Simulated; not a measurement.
# Carriers in SnO2 (Cassiterite)

How do electrons and holes move in SnO2 (Cassiterite)? Find the band edges, their curvature and the transport coefficients against doping.

Calculated with an electronic-structure code; DFT PBEsol, scalar-relativistic, plane waves, PAW; PAW set soft_1.

Experimental background.

“Study on the Photocatalytic Properties of Flower-Shaped SnO2” (2022, pmc:9565917) quotes from earlier work for SnO2, rutile (bulk crystal): band gap (experimental gap quoted from earlier work) 3.6 eV [literature value quoted in passing in the paper's theory part; sample, method and …].

This is a report of a sequence of runs, with most program output left out.

## (1) Set-up

Symmetry: P4_2/mnm, No. 136, tetragonal system. Conventional cell: a = 4.738 Å, b = 4.738 Å, c = 3.187 Å, α = 90.00°, β = 90.00°, γ = 90.00°. Nearest to Sn lie 6 O at 2.05 to 2.06 Å. O has 3 Sn at 2.05 to 2.06 Å nearest. Farther neighbours and most contacts between anions are not listed.

## (2) A first look on a coarse mesh

A cheap first run: it tells metal from semiconductor and sets the mesh and the occupations of what follows.

The input, input.yaml:

```yaml
crystal:
  lattice:
    - [4.738, 0.0, 0.0]
    - [0.0, 4.738, 0.0]
    - [0.0, 0.0, 3.1865]
  atoms:
    - { symbol: Sn, position: [0.0, 0.0, 0.0] }
    - { symbol: Sn, position: [0.5, 0.5, 0.5] }
    - { symbol: O, position: [0.3071, 0.3071, 0.0] }
    - { symbol: O, position: [0.1929, 0.8071, 0.5] }
    - { symbol: O, position: [0.6929, 0.6929, 0.0] }
    - { symbol: O, position: [0.8071, 0.1929, 0.5] }
kpoints:
  mp_grid: { grid: [4, 4, 6] }
hamiltonian:
  xc: pbesol
  pseudopotentials: { kind: paw, paw: { folder: soft_1 }, xc_functional: pbe }
scf:
  occupations: { method: gaussian, width: 0.1 }
output:
  forces: true
  stress: true
  eigenvalues: true
basis:
  ecutwfc: 600.0
```

The run is started by

```bash
$ dft run input.yaml --threads 4 --pin off --max-ram 16384MiB --backend cpu --events-out ev --progress --plain --runs-dir out
```

It took 1.5 s on 4 threads of Arm Neoverse V1, shared host; peak memory 0.43 GiB; 5.4 s of CPU time.

A gap read on the k-mesh alone can miss the band edges.

This step gave:

| Quantity | Value |
| --- | --- |
| free energy | -14143.2275 eV |
| pressure | 4.556 GPa |
| energy per atom | -2357.2046 eV |
| volume per atom | 11.92 Å³/atom |
| VBM k | 0, 0, 0 |
| CBM k | 0, 0, 0 |
| gap on the ground-state mesh | 1.181 eV |
| direct gap on the ground-state mesh | 1.181 eV |

Force by atom:

```tsv
atom	x (eV/Å)	y (eV/Å)	z (eV/Å)	size
Sn1	0.000	0.000	0.000	0.000
Sn2	0.000	0.000	0.000	0.000
O3	-0.144	-0.144	0.000	0.204
O4	0.144	-0.144	0.000	0.204
O5	0.144	0.144	0.000	0.204
O6	-0.144	0.144	0.000	0.204
```

The cell starts compressed (4.6 GPa), and the mesh shows a gap of 1.18 eV.

## (3) Relaxation

Band edges move by tens of meV for each per cent of volume, so cell and ions are relaxed before anything is read from the bands.

input.yaml, the sections that differ from step 2:

```yaml
kpoints:
  mp_grid: { grid: [6, 6, 8] }
scf:
  occupations: { method: gaussian, width: 0.02 }
output:
  forces: true
  stress: true
  eigenvalues: true
  write_density: true
  write_potential: true
  elf: true
  volumetric_format: npy
relax:
  adjacent_minimum: "off"
  f_tol: 0.005
  max_steps: 80
  cell: { stress_tol: 0.05 }
# crystal, hamiltonian, basis: as in step 2
```

Elapsed: 17 s, on 4 threads; peak memory 0.51 GiB.

Relaxation path:

```tsv
step	energy less that of the first step (eV)	largest force component (eV/Å)	pressure (GPa)	volume (Å³)
1	0.0000	0.1442	4.58	71.53
2	-0.0227	0.0083	0.28	72.98
3	-0.0231	0.0254	-0.07	73.07
4	-0.0232	0.0085	-0.03	73.05
5	-0.0232	0.0000	0.00	73.03
6*	-0.0234	0.0000	0.00	73.03
```

Relaxation steps marked * repeat the geometry before them on a plane-wave basis chosen anew for their cell, so energy and pressure can jump there.

The run keeps the 16 symmetry operations that it works with, so distortions that break them were not tested.

```tsv
conventional cell, symmetrised	before	after	change
a (Å)	4.738	4.769	+0.6 %
b (Å)	4.738	4.769	+0.6 %
c (Å)	3.187	3.211	+0.8 %
volume (Å³/atom)	11.92	12.17	+2.1 %
```

The relaxed structure:

```xyz
6
Lattice="4.7687 0.0000 0.0000 0.0000 4.7687 0.0000 0.0000 0.0000 3.2113" Properties=species:S:1:pos:R:3 pbc="T T T"
Sn    0.0000    0.0000    0.0000
Sn    2.3844    2.3844    1.6056
O     1.4606    1.4606    0.0000
O     0.9237    3.8450    1.6056
O     3.3081    3.3081    0.0000
O     3.8450    0.9237    1.6056
```

This step gave:

| Property | Result |
| --- | --- |
| free energy | -14143.2521 eV |
| pressure | -2.86e-4 GPa |
| energy per atom | -2357.2087 eV |
| volume per atom | 12.17 Å³/atom |
| gap on the ground-state mesh | 0.9249 eV |
| direct gap on the ground-state mesh | 0.9249 eV |

Valence density in the ab plane at fractional z = 0.000, with atoms of Sn and O within 0.2 Å of it. It is the smooth field of the valence electrons, not physical close to the nuclei.

Ten even steps from '_' (0 e/Å³) to '@' (12 e/Å³), each cell a mean:
```
##==..__________________::**
--..______________________::
__________________::::..____
________________::++++::____
________________::++++::____
________________..::::______
____________________________
________....________________
______::==--..______________
____..==**==..______________
______::==::________________
..______..________________..
++--____________________..==
@@++..__________________--##
```
Columns run along a (4.8 Å), rows up along b (4.8 Å). Atoms in or near the plane, at fractional coordinates: Sn at (0.00, 0.00), O at (0.31, 0.31), O at (0.69, 0.69).

Electrostatic potential energy in the ab plane at fractional z = 0.000, with atoms of Sn and O within 0.2 Å of it. With pseudopotentials it is smooth inside the atoms' cores, unlike the true potential.

Values in eV, 14 rows by 14 columns, each cell a mean:
```
 13  -4 -17   2  11  14  15  16  15  13   9  -7 -15   6
-13 -17  -9   6  12  14  15  16  14  10   7   1 -14 -15
-10  -4   5  11  13  14  15  14   3 -14 -16  -3   1  -7
  8   9  11  13  13  14  14  10 -15 -29 -29 -16   7   9
 13  13  14  14  13  13  12   9 -16 -29 -29 -14  10  13
 15  15  15  14  13  12  11  10  -1 -16 -15   3  14  15
 16  16  15  14  13  11  10  10  10   9  10  14  16  16
 16  16  14   4  -6  -1   9  10  11  12  14  15  15  15
 14  14   7 -19 -28 -23  -1  11  12  13  14  14  14  14
 11  11   0 -26 -29 -28  -6  13  13  13  13  13  12  11
  0   4   2 -20 -26 -19   4  14  14  14  13  11   6   2
-17 -15  -3   2   0   7  14  15  15  14  11   5  -9 -17
  4 -11 -15   4  11  14  16  16  15  13   9  -4 -17  -4
 16   4 -17   0  11  14  16  16  15  13   8 -10 -13  13
```
Columns run along a (4.8 Å; values clipped at the 3rd and 97th percentile), rows up along b (4.8 Å). Atoms in or near the plane, at fractional coordinates: Sn at (0.00, 0.00), O at (0.31, 0.31), O at (0.69, 0.69).

ELF in the ab plane at fractional z = 0.000, with atoms of Sn and O within 0.2 Å of it. It is the smooth field of the valence electrons, not physical close to the nuclei.

Values, 14 rows by 14 columns, each cell a mean:
```
0.01 0.05 0.17 0.15 0.07 0.03 0.02 0.09 0.24 0.31 0.25 0.19 0.13 0.02
0.10 0.16 0.19 0.12 0.05 0.03 0.07 0.38 0.64 0.72 0.64 0.38 0.21 0.13
0.18 0.17 0.13 0.08 0.04 0.03 0.17 0.64 0.82 0.82 0.79 0.70 0.38 0.19
0.11 0.09 0.07 0.04 0.03 0.05 0.25 0.72 0.80 0.57 0.54 0.79 0.64 0.25
0.06 0.04 0.03 0.03 0.03 0.05 0.19 0.62 0.75 0.54 0.57 0.82 0.72 0.31
0.03 0.02 0.06 0.11 0.13 0.09 0.10 0.37 0.67 0.75 0.80 0.82 0.64 0.24
0.02 0.09 0.30 0.50 0.51 0.34 0.14 0.14 0.37 0.62 0.72 0.64 0.38 0.09
0.05 0.34 0.69 0.82 0.80 0.71 0.46 0.14 0.10 0.19 0.25 0.17 0.07 0.02
0.11 0.48 0.80 0.80 0.63 0.69 0.71 0.34 0.09 0.05 0.05 0.03 0.03 0.03
0.14 0.46 0.79 0.71 0.38 0.63 0.80 0.51 0.13 0.03 0.03 0.04 0.05 0.07
0.16 0.29 0.65 0.78 0.71 0.80 0.82 0.50 0.11 0.03 0.04 0.08 0.12 0.15
0.16 0.19 0.33 0.65 0.79 0.80 0.69 0.30 0.06 0.03 0.07 0.13 0.19 0.17
0.03 0.09 0.19 0.29 0.46 0.48 0.34 0.09 0.02 0.04 0.09 0.17 0.16 0.05
0.00 0.03 0.16 0.16 0.14 0.11 0.05 0.02 0.03 0.06 0.11 0.18 0.10 0.01
```
Columns run along a (4.8 Å), rows up along b (4.8 Å). Atoms in or near the plane, at fractional coordinates: Sn at (0.00, 0.00), O at (0.31, 0.31), O at (0.69, 0.69).

## (4) Tighter thresholds

The runs that follow take small differences, which need a base closer to rest than an ordinary relaxation gives.

The input, input.yaml:

```yaml
crystal:
  lattice:
    - [4.7687023454, 0.0, 0.0]
    - [0.0, 4.7687023454, 0.0]
    - [0.0, 0.0, 3.2112763929]
  atoms:
    - { symbol: Sn, position: [0.0, 0.0, 0.0] }
    - { symbol: Sn, position: [0.5, 0.5, 0.5] }
    - { symbol: O, position: [0.3062982697, 0.3062982697, 0.0] }
    - { symbol: O, position: [0.1937017303, 0.8062982697, 0.5] }
    - { symbol: O, position: [0.6937017303, 0.6937017303, 0.0] }
    - { symbol: O, position: [0.8062982697, 0.1937017303, 0.5] }
kpoints:
  mp_grid: { grid: [6, 6, 8] }
hamiltonian:
  xc: pbesol
  pseudopotentials: { kind: paw, paw: { folder: soft_1 }, xc_functional: pbe }
scf:
  occupations: { method: fixed }
output:
  forces: true
  stress: true
  eigenvalues: true
basis:
  ecutwfc: 600.0
relax:
  adjacent_minimum: "off"
  f_tol: 0.001
  max_steps: 60
  cell: { stress_tol: 0.01 }
```

The job ended after 6.3 s (4 threads; peak memory 0.5 GiB; 24 s of CPU time).

Little changed from the start: no atom moved by 0.005 Å and no cell edge by 0.1 %.

This step gave:

| Property | Result |
| --- | --- |
| pressure | -3.03e-4 GPa |

## (5) Bands over the whole zone

Transport needs the bands over the whole zone. They are solved at fixed density on 10×10×16 points, with empty bands.

input.yaml, the sections that differ from step 4:

```yaml
kpoints:
  mp_grid: { grid: [6, 6, 8] }
  band_path:
    path:
      - [[0.0, 0.0, 0.0], [0.0, 0.5, 0.0], [0.5, 0.5, 0.0], [0.0, 0.0, 0.0], [0.0, 0.0, 0.5], [0.0, 0.5, 0.5], [0.5, 0.5, 0.5], [0.0, 0.0, 0.5]]
      - [[0.0, 0.5, 0.0], [0.0, 0.5, 0.5]]
      - [[0.5, 0.5, 0.0], [0.5, 0.5, 0.5]]
    npoints: 8
scf:
  occupations: { method: gaussian, width: 0.01 }
  n_extra_bands: 12
output:
  eigenvalues: true
  boltztrap: { nscf_kmesh: [10, 10, 16] }
checkpoint:
  read: start.run
  write: ck
  compress: false
  write_wavefunctions: false
  write_every: 100000
# crystal, hamiltonian, basis: as in step 4
# relax: removed
```

The job ended after 11 s (4 threads; peak memory 0.64 GiB).

The electronic bands at the labelled points (eV, zero at the Fermi level of the run; v1 is the highest filled band, c1 the lowest empty one):

```tsv
point	v4	v3	v2	v1	c1	c2
Γ	-1.72	-1.23	-1.23	-0.46	0.46	5.41
halfway	-1.71	-1.68	-1.20	-0.75	1.80	4.93
X	-1.68	-1.68	-1.09	-1.09	3.68	3.68
halfway	-1.74	-1.74	-1.23	-1.23	3.88	3.88
M	-1.80	-1.80	-1.35	-1.35	4.08	4.08
halfway	-1.76	-1.67	-1.28	-0.94	2.58	4.67
Γ	-1.72	-1.23	-1.23	-0.46	0.46	5.41
halfway	-3.01	-1.30	-1.30	-0.96	3.06	6.16
Z	-2.10	-2.10	-1.71	-1.71	5.42	5.42
halfway	-1.87	-1.87	-1.58	-1.58	5.53	5.53
R	-1.54	-1.54	-1.19	-1.19	5.69	5.69
halfway	-1.49	-1.49	-1.42	-1.42	4.72	4.72
A	-1.42	-1.42	-1.28	-1.28	4.11	4.11
halfway	-1.71	-1.70	-1.50	-1.49	4.89	5.43
Z	-2.10	-2.10	-1.71	-1.71	5.42	5.42
jump to X	-1.68	-1.68	-1.09	-1.09	3.68	3.68
halfway	-1.77	-1.77	-1.28	-1.28	4.80	4.80
R	-1.54	-1.54	-1.19	-1.19	5.69	5.69
jump to M	-1.80	-1.80	-1.35	-1.35	4.08	4.08
halfway	-1.33	-1.33	-1.32	-1.32	4.37	4.37
A	-1.42	-1.42	-1.28	-1.28	4.11	4.11
```

The path shows a direct gap of 0.92 eV (valence top at Γ, conduction bottom at Γ).

## (6) Effective masses

The curvature is taken from levels at small steps around each extremum, in 13 directions and at two step lengths.

input.yaml, the sections that differ from step 5:

```yaml
kpoints:
  mp_grid: { grid: [6, 6, 8] }
output:
  eigenvalues: true
  eigenstates:
    kpoints:
      - [0.0, 0.0, 0.0]
      - [0.0060717, 0.0, 0.0]
      - [0.0, 0.0060717, 0.0]
      - [0.0, 0.0, 0.004088724]
      - [0.004293341, 0.004293341, 0.0]
      - [0.004293341, -0.004293341, 0.0]
      - [0.004293341, 0.0, 0.002891165]
      - [0.004293341, 0.0, -0.002891165]
      [... 98 more points cut here ...]
# crystal, hamiltonian, scf, basis, checkpoint: as in step 5
```

Elapsed: 7.2 s, on 4 threads; peak memory 0.5 GiB; 28 s of CPU time.

Numbers from this step:

```
gap                             : 0.9249 eV
least direct gap at the extrema : 0.9249 eV
```

Principal masses from central differences at 0.008 and 0.03 1/Å; none where several bands meet, where no mass tensor could be fitted or where the gap at the point is too small for a parabola. Band extrema:

```tsv
band	point	k1	k2	k3	valleys in the zone	degeneracy	E - E_VBM (eV)	direct gap there (eV)	m1 (m_e)	m2 (m_e)	m3 (m_e)	DOS mass of one valley (m_e)	conductivity mass (m_e)	non-parabolicity (1/eV)
conduction	Γ	0	0	0	1	1	0.9249	0.9249	0.168	0.186	0.186	0.18	0.18	-
valence	Γ	0	0	0	1	1	0	0.9249	1.26	1.26	1.75	1.41	1.39	-
```

Cartesian directions of the cell. Directional masses, by row:

```tsv
band	point	branch from the edge	offset from the edge (eV)	m along 100 (m_e)	m along 010 (m_e)	m along 001 (m_e)	m along 110 (m_e)	m along 101 (m_e)	m along 011 (m_e)	m along 111 (m_e)
conduction	Γ	1	0	0.186	0.186	0.168	0.186	0.177	0.177	0.18
valence	Γ	1	0	1.26	1.26	1.75	1.26	1.47	1.47	1.39
```

The band alignment (eV, zero at the valence-band maximum):

```tsv
	energy (eV)
conduction Γ	0.93
valence Γ	0.00
```

The refined gap is 0.925 eV, within a few meV of the value on the ground-state mesh.

(Part 1 of 2 ends here.)

[Launcher and loader lines and one remark on files are left out of these logs.]

[Logs are printed without paths, hosts, clocks, repeated set-up lines and the standing remarks that a program may print on its own settings, such as how far it seeks lower states.]

[Hosts, paths, dates, database ids (printed as entryN), source tags and the programs' standing remarks are cut or masked in the printed files.]
